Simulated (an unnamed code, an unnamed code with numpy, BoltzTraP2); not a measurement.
# InP: deformation potentials from strained cells, part 2 of 2

What does a small strain do to the gap and valleys of InP?

unnamed code; DFT LDA, scalar-relativistic, plane waves, PAW; PAW set soft_1.

So far. Step 7 (Strained cell: along z, -0.5 %): The run ends at a pressure of -0.88 GPa.

The database entry behind the starting cell differs from later determinations by our own check (0.1 to 0.3 % short, probably kX units), so it need not match the best structure at ambient conditions.

### Step 8. Strained cell: shear along [111], +0.5 % (continued)

From the run's Fermi level; bands 1 to 9 are filled. Levels at the listed points:

| k1 | k2 | k3 | band 7 (eV) | band 8 (eV) | band 9 (eV) | band 10 (eV) | band 11 (eV) | band 12 (eV) |
| --- | --- | --- | --- | --- | --- | --- | --- | --- |
| 0 | 0 | 0 | -0.3209 | -0.221 | -0.221 | 0.2208 | 3.604 | 3.759 |
| 0 | 0 | 0 | -0.3209 | -0.221 | -0.221 | 0.2208 | 3.604 | 3.759 |

The relaxation ends 0.5 meV an atom lower, with a largest force component of 5.3e-4 eV/Å.

### Step 9. Strained cell: shear along [111], -0.5 %

The same strain reversed: the difference of the two runs gives the linear term.

The cell differs from the one that the last finished run ended in (a 4.165 → 4.124 Å, b 4.165 → 4.124 Å, c 4.165 → 4.124 Å, α 59.3 → 60.7°, β 59.3 → 60.7°, γ 59.3 → 60.7°).

File input.yaml:

```yaml
crystal:
  lattice:
    - [-0.029305, 2.9158475, 2.9158475]
    - [2.9158475, -0.029305, 2.9158475]
    - [2.9158475, 2.9158475, -0.029305]
  atoms:
    - { symbol: In, position: [0.0, 0.0, 0.0] }
    - { symbol: P, position: [0.75, 0.75, 0.75] }
kpoints:
  mp_grid: { grid: [8, 8, 8] }
hamiltonian:
  xc: lda
  pseudopotentials: { kind: paw, paw: { folder: soft_1 }, xc_functional: pbe }
scf:
  occupations: { method: gaussian, width: 0.01 }
  n_extra_bands: 8
output:
  forces: true
  stress: true
  eigenvalues: true
  eigenstates: { kpoints: [[0.0, 0.0, 0.0], [0.0, 0.0, 0.0]] }
  write_potential: true
  volumetric_format: npy
relax:
  adjacent_minimum: "off"
  f_tol: 0.002
  max_steps: 30
```

Command:

```bash
> dft run input.yaml --threads 4 --pin off --max-ram 9216MiB --backend cpu --events-out ev --progress --plain --runs-dir out
```

Numbers of over 12 decimals in the logs are rounded to 6 here.

The log of the run:

```text
[...]
Crystal: 2 atoms, lattice volume = 50.329 Å³
Basis set: ecut = 420 eV, 959 PW (Γ)
Bands: 17, of which v1, the nominal top of the filled ones, is band 9 counted from 1 (8 counted from 0)
Symmetry: 6 space group operations
[...]
k-points: 65 of 512 (time reversal used)
[...]
k-point 64: bands = [... 5 lower, -2.9743, 0.9743, 5.7271, 5.7271, 7.9551, 11.4011, 11.4011, 13.6524, ... 4 higher]
--- Relaxed structure (3 steps of the walk, 3 accepted, 0 SCFs on fresh bases) ---
  F+E_penalty+E_count = -6183.59670341 eV   max|allowed force component| = 1.177e-3 eV/Å
  atoms:
    - { symbol: In, position: [0.000831818, 0.000831818, 0.000831818] }
    - { symbol: P, position: [0.749168, 0.749168, 0.749168] }
[key lines of the parts left out:]
SCF converged after 2 iterations
Free energy (F): -6183.596703 eV
Fermi energy:    7.044125 eV
P = ⅓ Tr σ = -1.2069 GPa (-12.069 kbar)
```

It took 7 s on 4 threads of Arm Neoverse N1, shared host; peak memory 0.36 GiB; 25 s of CPU time.

From the run's Fermi level; bands 1 to 9 are filled. Levels at the listed points:

| k1 | k2 | k3 | band 7 (eV) | band 8 (eV) | band 9 (eV) | band 10 (eV) | band 11 (eV) | band 12 (eV) |
| --- | --- | --- | --- | --- | --- | --- | --- | --- |
| 0 | 0 | 0 | -0.2991 | -0.2991 | -0.2074 | 0.2074 | 3.637 | 3.637 |
| 0 | 0 | 0 | -0.2991 | -0.2991 | -0.2074 | 0.2074 | 3.637 | 3.637 |

The relaxation ends 0.6 meV an atom lower, with a largest force component of 0.0012 eV/Å.

### Step 10. Deformation potentials

Levels of different cells share no zero. Differences between bands need none; single edges are taken against the potential at the nuclei and a deep semicore band.

This step: DFT LDA, scalar-relativistic, plane waves, PAW; PAW set soft_1 (unnamed code with numpy post-processing).

Numbers from this step:

```
bulk modulus                            : 65.7 GPa
conduction volume potential             : -8.042 eV, from the deepest semicore band
valence volume potential                : -2.611 eV, from the deepest semicore band
C11                                     : 95.4 GPa
C12                                     : 50.7 GPa
C44                                     : 45.1 GPa
shear deformation potential b           : -1.598 eV (Bir-Pikus, valence band at Γ)
shear deformation potential d           : -3.686 eV (Bir-Pikus, valence band at Γ)
effective acoustic potentials           : 8.04, 6.03 eV, electrons and holes, as the scattering model takes them: the volume part, with a shear part where a uniaxial potential or b and d were obtained; below cubic symmetry the r.m.s. over the strain directions that were run, each counted once
volume deformation potential of the gap : -5.431 eV, dE_gap/dlnV
pressure coefficient of the gap         : 82.7 meV/GPa
```

Central differences at +-0.005; hydro per unit volume strain; trig: xy = yz = xz; mean over a degenerate set; potential at the nuclei: smooth potential under a Gaussian of 0.2 Å, mean over atoms; neither reference gives absolute potentials. Deformation, by row:

| strain | band | point | kx (Å⁻¹) | ky (Å⁻¹) | kz (Å⁻¹) | dE/d(strain), from the electrostatic potential at the nuclei (eV) | the same from the deepest semicore band (eV) | lowest branch less the mean (eV) | highest branch less the mean (eV) |
| --- | --- | --- | --- | --- | --- | --- | --- | --- | --- |
| hydro | conduction | Γ | 0 | 0 | 0 | -6.232 | -8.042 | - | - |
| hydro | valence | Γ | 0 | 0 | 0 | -0.8 | -2.611 | 0 | 0 |
| zz | conduction | Γ | 0 | 0 | 0 | -6.235 | -8.044 | - | - |
| zz | valence | Γ | 0 | 0 | 0 | -0.802 | -2.611 | -3.196 | 1.598 |
| trig | conduction | Γ | 0 | 0 | 0 | -0.073 | -0.073 | - | - |
| trig | valence | Γ | 0 | 0 | 0 | 0.017 | 0.017 | -12.77 | 6.384 |

One per cent more volume, by uniform scaling, moves the gap of 0.48 eV by -54 meV.

### Step 11. What came out

* bulk modulus: 65.7 GPa
* conduction volume potential: -8.042 eV, from the deepest semicore band
* valence volume potential: -2.611 eV, from the deepest semicore band
* C11: 95.4 GPa
* C12: 50.7 GPa
* C44: 45.1 GPa
* shear deformation potential b: -1.598 eV (Bir-Pikus, valence band at Γ)
* shear deformation potential d: -3.686 eV (Bir-Pikus, valence band at Γ)
* effective acoustic potentials: 8.04, 6.03 eV, electrons and holes, as the scattering model takes them: the volume part, with a shear part where a uniaxial potential or b and d were obtained; below cubic symmetry the r.m.s. over the strain directions that were run, each counted once
* volume deformation potential of the gap: -5.431 eV, dE_gap/dlnV
* pressure coefficient of the gap: 82.7 meV/GPa

What this shows: The gap changes by -5.43 eV per unit of uniform volume strain, and by 83 meV per GPa of hydrostatic pressure. Uniform shrinking of the cell opens the gap. Differences between bands need no reference. Shifts of a single edge depend on the reference, and neither one used here is absolute. Spin–orbit coupling is left out, which can shift and split bands of the heavier elements. The cell is held at the given size, where this functional leaves a pressure of -1.2 GPa; gaps, masses and elastic constants belong to that cell. The PAW files were made for PBE, whichever functional acts on the valence electrons.

[Launcher and loader lines and one remark on files are left out of these logs.]

[Logs are printed without paths, hosts, clocks, repeated set-up lines and the standing remarks that a program may print on its own settings, such as how far it seeks lower states.]

[Hosts, paths, dates, database ids (printed as entryN), source tags and the programs' standing remarks are cut or masked in the printed files.]
